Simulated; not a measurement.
System: PbO (model structure).

The cell holds 4 atoms: 2 Pb and 2 O. Cell: a = 4.049 Å, b = 4.049 Å, c = 17.390 Å, α = 90.0°, β = 90.0°, γ = 90.0°. All Sn replaced by Pb in a single layer of SnO. Vacuum lies along c.

```xyz
4
Lattice="4.0490 0.0007 0.0000 -0.0006 4.0490 0.0000 0.0000 0.0000 17.3900" Properties=species:S:1:pos:R:3
Pb   -0.0030    0.0030    7.5001
Pb    2.0212    2.0279    9.8899
O     2.0214    0.0034    8.6950
O     4.0456    2.0283    8.6950
```

Method: DFT, PBE, plane-wave PAW, default files, scalar-relativistic, ground state. Settings: cutoff 420 eV, 7×7×1 k-mesh, Fermi-Dirac occupations, smearing width 0.05 eV, k spacing 0.25 Å⁻¹, paw, geometry relaxed.

**Question.** What does the calculation give for the electronic bands?

The 40 valence electrons fill 20 bands exactly, which allows a gap. On this path the gap is direct, 2.50 eV, with the valence top at Γ and the conduction bottom at Γ.

Electronic bands along the path, in eV, zero at the Fermi level; v1 is the highest filled band, c1 the lowest empty one:

| point | v4 | v3 | v2 | v1 | c1 | c2 | c3 | c4 |
| --- | --- | --- | --- | --- | --- | --- | --- | --- |
| M | -2.56 | -2.56 | -1.72 | -1.72 | 1.89 | 1.89 | 3.90 | 3.90 |
| halfway | -3.42 | -2.82 | -1.93 | -1.54 | 2.15 | 2.75 | 3.02 | 3.66 |
| Γ | -2.36 | -2.33 | -2.33 | -1.28 | 1.22 | 1.23 | 3.18 | 3.54 |
| halfway | -2.91 | -2.71 | -2.39 | -1.36 | 2.11 | 2.22 | 2.71 | 3.84 |
| X | -3.58 | -3.58 | -1.93 | -1.93 | 2.09 | 2.09 | 3.56 | 3.56 |
| halfway | -2.52 | -2.52 | -2.10 | -2.10 | 2.11 | 2.11 | 3.94 | 3.94 |
| M | -2.56 | -2.56 | -1.72 | -1.72 | 1.89 | 1.89 | 3.90 | 3.90 |

Measured cost: 2.2 s on 4 threads of Intel Xeon 6975P-C (Granite Rapids), shared host (SCF and bands, PBE, PbO, 4 atoms, k-mesh 7×7×1, cutoff 420 eV).

[Logs are printed without paths, hosts, clocks, repeated set-up lines and the standing remarks that a program may print on its own settings, such as how far it seeks lower states.]

[Hosts, paths, dates, database ids (printed as entryN), source tags and the programs' standing remarks are cut or masked in the printed files.]
